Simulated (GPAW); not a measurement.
## Cost against accuracy in the optics of CsSnI3

Aim: to see which settings the spectrum of CsSnI3 depends on, and what each costs. The cell comes from an older database entry, whose edges can differ from later determinations, mostly by under a per cent.

Main program and level: GPAW 26.7.0; DFT, PBE, plane-wave PAW (GPAW data sets), scalar-relativistic, RPA, optical limit.

Report form: the programs' logs are mostly left out.

The database entry behind the starting cell lists a temperature of 500 K, so it need not match the best structure at ambient conditions.

**1. Starting point**

Symmetry: Pm-3m, No. 221, cubic system. Conventional cell: a = 6.206 Å, b = 6.206 Å, c = 6.206 Å, α = 90.00°, β = 90.00°, γ = 90.00°. Cs has 12 I at 4.39 Å nearest. I has 2 Sn at 3.10 Å and 4 Cs at 4.39 Å nearest. Nearest to Sn lie 6 I at 3.10 Å. Farther neighbours and most contacts between anions are not listed.

Coordinates:

```cif
data_structure
_symmetry_space_group_name_H-M 'Pm-3m'
_symmetry_Int_Tables_number 221
_cell_length_a 6.2057
_cell_length_b 6.2057
_cell_length_c 6.2057
_cell_angle_alpha 90.000
_cell_angle_beta 90.000
_cell_angle_gamma 90.000
_cell_volume 238.99
loop_
_atom_site_label
_atom_site_type_symbol
_atom_site_symmetry_multiplicity
_atom_site_Wyckoff_symbol
_atom_site_fract_x
_atom_site_fract_y
_atom_site_fract_z
_atom_site_occupancy
Cs1 Cs 1 a 0.00000 0.00000 0.00000 1
I1 I 3 c 0.50000 0.50000 0.00000 1
Sn1 Sn 1 b 0.50000 0.50000 0.50000 1
```

**2. Ground state**

The self-consistent density comes first; it also tells whether there is a gap, which decides the occupations and the need for a Drude term.

This step: DFT, PBE, plane-wave PAW (GPAW data sets), scalar-relativistic, ground state (GPAW 26.7.0).

Input file gs.py:

```python
from ase import Atoms
from ase.dft.bandgap import bandgap
from gpaw import GPAW, PW, FermiDirac

atoms = Atoms(['Cs', 'I', 'I', 'I', 'Sn'],
              cell=[[6.205700000000, 0.000000000000, 0.000000000000],
                    [0.000000000000, 6.205700000000, 0.000000000000],
                    [0.000000000000, 0.000000000000, 6.205700000000]],
              scaled_positions=[[0.000000000000, 0.000000000000, 0.000000000000],
                                [0.500000000000, 0.500000000000, 0.000000000000],
                                [0.500000000000, 0.000000000000, 0.500000000000],
                                [0.000000000000, 0.500000000000, 0.500000000000],
                                [0.500000000000, 0.500000000000, 0.500000000000]],
              pbc=[True, True, True])
atoms.calc = GPAW(mode=PW(500), xc='PBE', kpts={'size': (4, 4, 4), 'gamma': True},
                  occupations=FermiDirac(0.05), maxiter=150, txt='gs.txt')
print('energy (eV)', atoms.get_potential_energy())
print('Fermi level (eV)', atoms.calc.get_fermi_level())
print('valence electrons', atoms.calc.get_number_of_electrons())
print('gap (eV)', bandgap(atoms.calc, output=None)[0])
print('direct gap (eV)', bandgap(atoms.calc, direct=True, output=None)[0])
atoms.calc.write('gs.gpw')
```

Run with:

```
$ OMP_NUM_THREADS=1 python gs.py
```

The job ended after 24 s (1 thread of Arm Neoverse V2, shared host; peak memory 0.24 GiB).

This step gave:

* energy: -14.06 eV
* Fermi energy: 3.604 eV
* gap on the k-mesh: 0.2840 eV
* direct gap on the mesh: 0.2840 eV
* electrons: 44

There is a gap, 0.28 eV on this mesh (points off the mesh can give less), so no carriers' term is needed.

**3. Bands for the response**

At the fixed density, many empty bands are solved on the mesh of the response, since the spectrum sums over them.

This step: DFT, PBE, plane-wave PAW (GPAW data sets), scalar-relativistic, bands at fixed density (GPAW 26.7.0).

Input file nscf.py:

```python
from ase.dft.bandgap import bandgap
from gpaw import GPAW, FermiDirac

calc = GPAW('gs.gpw').fixed_density(kpts={'size': (4, 4, 4), 'gamma': True}, nbands=103, convergence={'bands': 97},
                                    occupations=FermiDirac(0.001), txt='nscf.txt')
print('gap (eV)', bandgap(calc, output=None)[0])
print('direct gap (eV)', bandgap(calc, direct=True, output=None)[0])
print('top band over the Fermi level (eV)', min(calc.get_eigenvalues(kpt=k)[96] for k in range(len(calc.get_ibz_k_points()))) - calc.get_fermi_level())
calc.write('full.gpw', mode='all')
```

Run with:

```
$ OMP_NUM_THREADS=1 python nscf.py
```

Wall time 6.4 min (1 thread); peak memory 0.35 GiB.

**4. Dielectric function, RPA**

Local fields let the induced charge screen the field inside the cell, which as a rule lowers ε, most along directions where the density is uneven.

This step: DFT, PBE, plane-wave PAW (GPAW data sets), scalar-relativistic, RPA, optical limit (GPAW 26.7.0).

Input file df.py:

```python
from gpaw.response.df import DielectricFunction

df = DielectricFunction('full.gpw', frequencies={'type': 'nonlinear', 'domega0': 0.03, 'omega2': 8},
                        ecut=50,
                        eta=0.1,
                        nbands=97,
                        txt='df.txt')
for direction in ['x']:
    df.get_dielectric_function(xc='RPA', direction=direction, filename=f'df_{direction}.csv')
```

Run with:

```
$ OMP_NUM_THREADS=1 python df.py
```

Wall time 35 s (1 thread); peak memory 0.95 GiB.

Numbers from this step:

```
electronic dielectric constant ε∞, mean over x, y and z (by symmetry where fewer were run) : 77.26
```

The Im ε, E ∥ x has structure finer than the step of the table below, so its rows give means over 0.5 eV, whole bins alone (the curve runs from 0 to 15.0 eV). Peaks (eV: height): 0.30: 96.0, 1.25: 30.0, 2.10: 20.2.

Sum at mesh points, not converged in k; values under the direct gap are tails of Lorentzian lines. Im ε, E ∥ x against photon energy; means over each step:

photon energy (eV), Im ε, E ∥ x and a bar:
```
      0.5       34.6 ##############################
      1.0       11.3 #########
      1.5       13.5 ###########
      2.0       11.9 ##########
      2.5       11.5 ##########
      3.0        5.3 ####
      3.5        2.8 ##
      4.0        1.1 
      4.5        2.0 #
      5.0        2.5 ##
      5.5        1.6 #
      6.0        2.6 ##
      6.5        3.9 ###
      7.0        2.4 #
      7.5        1.7 #
      8.0        2.1 #
      8.5        2.5 #
      9.0        2.2 #
      9.5        1.4 
     10.0        1.4 
     10.5        1.0 
     11.0        1.1 
     11.5        0.8 
     12.0        1.0 
     12.5        1.3 
     13.0        1.2 
     13.5        1.0 
     14.0        1.0 
     14.5        0.8
```

**5. Broadening, 0.5 eV**

Only the lines' width or shape changes, not the transitions.

Changes to df.py since step 4:

```diff
@@ -4,3 +4,3 @@
                         ecut=50,
-                        eta=0.1,
+                        eta=0.5,
                         nbands=97,
```

Run with:

```
$ OMP_NUM_THREADS=1 python df.py
```

Wall time 35 s (1 thread); peak memory 0.95 GiB.

This step gave:

```
electronic dielectric constant ε∞, mean over x, y and z (by symmetry where fewer were run) : 30.18
```

The Im ε has structure finer than the step of the table below, so its rows give means over 0.5 eV, whole bins alone (the curve runs from 0 to 15.0 eV). Peaks (eV: height): base run 0.30: 96.0, 1.25: 30.0, 2.10: 20.2; broadening, 0.5 eV 0.43: 14.2.

The runs together. Im ε against photon energy; means over each step:

| photon energy (eV) | base run | broadening, 0.5 eV |
| --- | --- | --- |
| 0.5 | 34.6 | 13.1 |
| 1.0 | 11.3 | 10.9 |
| 1.5 | 13.5 | 10.6 |
| 2.0 | 11.9 | 9.89 |
| 2.5 | 11.5 | 8.53 |
| 3.0 | 5.28 | 5.63 |
| 3.5 | 2.78 | 3.61 |
| 4.0 | 1.07 | 2.42 |
| 4.5 | 2.04 | 2.33 |
| 5.0 | 2.54 | 2.35 |
| 5.5 | 1.61 | 2.22 |
| 6.0 | 2.65 | 2.55 |
| 6.5 | 3.86 | 2.81 |
| 7.0 | 2.36 | 2.43 |
| 7.5 | 1.75 | 2.07 |
| 8.0 | 2.14 | 2.07 |
| 8.5 | 2.47 | 2.13 |
| 9.0 | 2.17 | 1.93 |
| 9.5 | 1.39 | 1.57 |
| 10.0 | 1.35 | 1.35 |
| 10.5 | 0.987 | 1.19 |
| 11.0 | 1.12 | 1.10 |
| 11.5 | 0.847 | 1.03 |
| 12.0 | 0.997 | 1.07 |
| 12.5 | 1.33 | 1.15 |
| 13.0 | 1.16 | 1.09 |
| 13.5 | 0.951 | 1.00 |
| 14.0 | 0.994 | 0.950 |
| 14.5 | 0.837 | 0.889 |

ε∞ goes from 77.3 to 30.2, at about the same cost with the bands' step included (this step alone took 35 s, against 35 s).

**6. Fewer bands**

The geometry of step 4 again, with the band count changed.

How many empty bands does the window need?

Changes to df.py since step 5:

```diff
@@ -4,4 +4,4 @@
                         ecut=50,
-                        eta=0.5,
-                        nbands=97,
+                        eta=0.1,
+                        nbands=47,
                         txt='df.txt')
```

Run with:

```
$ OMP_NUM_THREADS=1 python df.py
```

It took 18 s on 1 thread; peak memory 0.91 GiB.

Numbers from this step:

| Quantity | Value |
| --- | --- |
| electronic dielectric constant ε∞, mean over x, y and z (by symmetry where fewer were run) | 76.86 |

The runs together. Im ε against photon energy; read off at these points:

| photon energy (eV) | base run | fewer bands |
| --- | --- | --- |
| 0.00 | 0 | 0 |
| 0.30 | 95.8 | 95.6 |
| 0.50 | 18.6 | 18.6 |
| 1.00 | 6.64 | 6.57 |
| 1.25 | 29.4 | 29.4 |
| 1.50 | 14.1 | 14.1 |
| 2.00 | 13.3 | 13.2 |
| 2.10 | 19.9 | 19.8 |
| 2.50 | 9.11 | 9.20 |
| 3.00 | 4.73 | 4.67 |
| 3.50 | 2.30 | 2.31 |
| 4.00 | 1.02 | 1.01 |
| 4.50 | 1.81 | 1.79 |
| 5.00 | 2.75 | 2.77 |
| 5.50 | 1.57 | 1.54 |
| 6.00 | 2.95 | 2.86 |
| 6.50 | 3.97 | 3.90 |
| 7.00 | 2.16 | 2.19 |
| 7.50 | 1.82 | - |
| 8.00 | 2.40 | - |
| 8.50 | 2.47 | - |
| 9.00 | 2.19 | - |
| 9.50 | 1.40 | - |
| 10.00 | 1.38 | - |
| 10.50 | 0.875 | - |
| 11.00 | 1.17 | - |
| 11.50 | 0.856 | - |
| 12.00 | 0.990 | - |
| 12.50 | 1.28 | - |
| 13.00 | 1.22 | - |
| 13.50 | 0.992 | - |
| 14.00 | 1.10 | - |
| 14.50 | 0.887 | - |

ε∞ goes from 77.3 to 76.9, at about the same cost with the bands' step included (this step alone took 18 s, against 35 s).

The most distinct maxima of the Im ε (base run) lie at 0.30, 1.25 and 2.10 eV, the highest at 0.305 eV. 

**7. Local-field cutoff, 15 eV**

Local fields come from the short-wavelength part of the response; the cutoff sets how many plane waves describe it.

Input file df.py:

```python
from gpaw.response.df import DielectricFunction

df = DielectricFunction('full.gpw', frequencies={'type': 'nonlinear', 'domega0': 0.03, 'omega2': 8},
                        ecut=15,
                        eta=0.1,
                        nbands=97,
                        txt='df.txt')
for direction in ['x']:
    df.get_dielectric_function(xc='RPA', direction=direction, filename=f'df_{direction}.csv')
```

Run with:

```
$ OMP_NUM_THREADS=1 python df.py
```

It took 29 s on 1 thread; peak memory 0.41 GiB.

Read-outs, printed or worked out from the files:

```
electronic dielectric constant ε∞, mean over x, y and z (by symmetry where fewer were run) : 82.51
```

The local-field cutoff is low, so local fields may not be converged.

The Im ε has structure finer than the step of the table below, so its rows give means over 0.5 eV, whole bins alone (the curve runs from 0 to 15.0 eV). Peaks (eV: height): base run 0.30: 96.0, 1.25: 30.0, 2.10: 20.2; local-field cutoff, 15 eV 0.27: 101, 1.21: 34.1, 2.06: 21.8.

The runs together. Table of Im ε by photon energy; means over each step:

| photon energy (eV) | base run | local-field cutoff, 15 eV |
| --- | --- | --- |
| 0.5 | 34.6 | 35.7 |
| 1.0 | 11.3 | 13.3 |
| 1.5 | 13.5 | 14.0 |
| 2.0 | 11.9 | 13.2 |
| 2.5 | 11.5 | 10.9 |
| 3.0 | 5.28 | 5.15 |
| 3.5 | 2.78 | 2.54 |
| 4.0 | 1.07 | 1.06 |
| 4.5 | 2.04 | 2.18 |
| 5.0 | 2.54 | 2.53 |
| 5.5 | 1.61 | 1.69 |
| 6.0 | 2.65 | 2.96 |
| 6.5 | 3.86 | 4.34 |
| 7.0 | 2.36 | 2.57 |
| 7.5 | 1.75 | 2.04 |
| 8.0 | 2.14 | 2.73 |
| 8.5 | 2.47 | 3.13 |
| 9.0 | 2.17 | 2.16 |
| 9.5 | 1.39 | 1.44 |
| 10.0 | 1.35 | 1.41 |
| 10.5 | 0.987 | 1.12 |
| 11.0 | 1.12 | 1.13 |
| 11.5 | 0.847 | 0.934 |
| 12.0 | 0.997 | 1.20 |
| 12.5 | 1.33 | 1.35 |
| 13.0 | 1.16 | 1.20 |
| 13.5 | 0.951 | 1.08 |
| 14.0 | 0.994 | 1.04 |
| 14.5 | 0.837 | 0.912 |

ε∞ goes from 77.3 to 82.5, at about the same cost with the bands' step included (this step alone took 29 s, against 35 s).

**8. Coarser mesh, 2×2×2**

The spectrum is a sum over the zone, so the mesh is the first thing to converge.

This step: DFT, PBE, plane-wave PAW (GPAW data sets), scalar-relativistic, bands at fixed density (GPAW 26.7.0).

Changes to nscf.py since step 3:

```diff
@@ -3,3 +3,3 @@
 
-calc = GPAW('gs.gpw').fixed_density(kpts={'size': (4, 4, 4), 'gamma': True}, nbands=103, convergence={'bands': 97},
+calc = GPAW('gs.gpw').fixed_density(kpts={'size': (2, 2, 2), 'gamma': True}, nbands=103, convergence={'bands': 97},
                                     occupations=FermiDirac(0.001), txt='nscf.txt')
```

Run with:

```
$ OMP_NUM_THREADS=1 python nscf.py
```

The job ended after 3 min (1 thread; peak memory 0.28 GiB).

Against step 3 (now k-mesh 2×2×2), the gap on the k-mesh stays at 0.28 eV.

**9. Dielectric function on the coarser mesh, 2×2×2**

This step: DFT, PBE, plane-wave PAW (GPAW data sets), scalar-relativistic, RPA, optical limit (GPAW 26.7.0).

Changes to df.py since step 7:

```diff
@@ -3,3 +3,3 @@
 df = DielectricFunction('full.gpw', frequencies={'type': 'nonlinear', 'domega0': 0.03, 'omega2': 8},
-                        ecut=15,
+                        ecut=50,
                         eta=0.1,
```

Run with:

```
$ OMP_NUM_THREADS=1 python df.py
```

It took 18 s on 1 thread; peak memory 0.95 GiB.

This step gave:

| Quantity | Value |
| --- | --- |
| electronic dielectric constant ε∞, mean over x, y and z (by symmetry where fewer were run) | 421.1 |
| centre of weight of the strongest loss peak in the window | 12.30 eV |

The sum runs over mesh points 0.51 Å⁻¹ apart with no interpolation, so peaks are partly noise of the mesh; over so small a direct gap single mesh points weigh heavily, so ε∞, n and their changes from run to run can be far off.

The Im ε has structure finer than the step of the table below, so its rows give means over 0.5 eV, whole bins alone (the curve runs from 0 to 15.0 eV). Peaks (eV: height): base run 0.30: 96.0, 1.25: 30.0, 2.10: 20.2; dielectric function on the coarser mesh, 2×2×2 0.34: 683.

The runs together. The Im ε by photon energy; means over each step:

| photon energy (eV) | base run | dielectric function on the coarser mesh, 2×2×2 |
| --- | --- | --- |
| 0.5 | 34.6 | 276 |
| 1.0 | 11.3 | 16.8 |
| 1.5 | 13.5 | 42.8 |
| 2.0 | 11.9 | 12.4 |
| 2.5 | 11.5 | 15.0 |
| 3.0 | 5.28 | 15.4 |
| 3.5 | 2.78 | 11.0 |
| 4.0 | 1.07 | 2.24 |
| 4.5 | 2.04 | 1.63 |
| 5.0 | 2.54 | 0.716 |
| 5.5 | 1.61 | 1.77 |
| 6.0 | 2.65 | 2.23 |
| 6.5 | 3.86 | 3.10 |
| 7.0 | 2.36 | 3.55 |
| 7.5 | 1.75 | 1.08 |
| 8.0 | 2.14 | 3.18 |
| 8.5 | 2.47 | 2.56 |
| 9.0 | 2.17 | 1.09 |
| 9.5 | 1.39 | 0.796 |
| 10.0 | 1.35 | 0.945 |
| 10.5 | 0.987 | 1.34 |
| 11.0 | 1.12 | 1.86 |
| 11.5 | 0.847 | 1.88 |
| 12.0 | 0.997 | 0.717 |
| 12.5 | 1.33 | 0.696 |
| 13.0 | 1.16 | 1.17 |
| 13.5 | 0.951 | 1.03 |
| 14.0 | 0.994 | 0.771 |
| 14.5 | 0.837 | 0.575 |

ε∞ goes from 77.3 to 421, in 48 % of the base run's time with the bands' step included (this step alone took 18 s, against 35 s).

**10. The ladder**

Times include the step that made the bands; memory is that of the last step alone.

Times are for 1 thread of Arm Neoverse V2, shared host. The series side by side:

| no. | run | electronic dielectric constant ε∞, mean over x, y and z (by symmetry where fewer were run) | time | memory (GiB) |
| --- | --- | --- | --- | --- |
| 1 | dielectric function, RPA | 77.26 | 6.9 min | 0.95 |
| 2 | broadening, 0.5 eV | 30.18 | 7 min | 0.95 |
| 3 | fewer bands | 76.86 | 6.7 min | 0.91 |
| 4 | local-field cutoff, 15 eV | 82.51 | 6.8 min | 0.41 |
| 5 | dielectric function on the coarser mesh, 2×2×2 | 421.1 | 3.3 min | 0.95 |

**11. What came out**

```json
{
  "electronic dielectric constant ε∞, mean over x, y and z (by symmetry where fewer were run) (RPA)": "77.3"
}
```

**Reading.** ε∞ moves most in “dielectric function on the coarser mesh, 2×2×2” (+445 %), “broadening, 0.5 eV” (-61 %) and “local-field cutoff, 15 eV” (+7 %). It changes by under 1 % in “fewer bands”. On the mesh the gap is 0.28 eV and the least direct gap 0.28 eV. Across the runs of step 10 the electronic dielectric constant ε∞, mean over x, y and z (by symmetry where fewer were run) runs from 30.2 (broadening, 0.5 eV) to 421 (dielectric function on the coarser mesh, 2×2×2), while the wall time spans a factor of 2.1. Excitons and phonon-assisted transitions are missing; PBE gaps are as a rule too small, which pulls the onset down and ε∞ up. Spin-orbit coupling is left out although heavy atoms are present. The gap is small and seen on the mesh alone; bands may touch between the points, and no carriers' term was added. In the base run the sum runs over mesh points 0.25 Å⁻¹ apart with no interpolation, so peaks are partly noise of the mesh; over so small a direct gap single mesh points weigh heavily, so ε∞, n and their changes from run to run can be far off.

[Machine, clock and banner lines and Python warnings are left out of the logs.]

[Logs are printed without paths, hosts, clocks, repeated set-up lines and the standing remarks that a program may print on its own settings, such as how far it seeks lower states.]

[Hosts, paths, dates, database ids (printed as entryN), source tags and the programs' standing remarks are cut or masked in the printed files.]
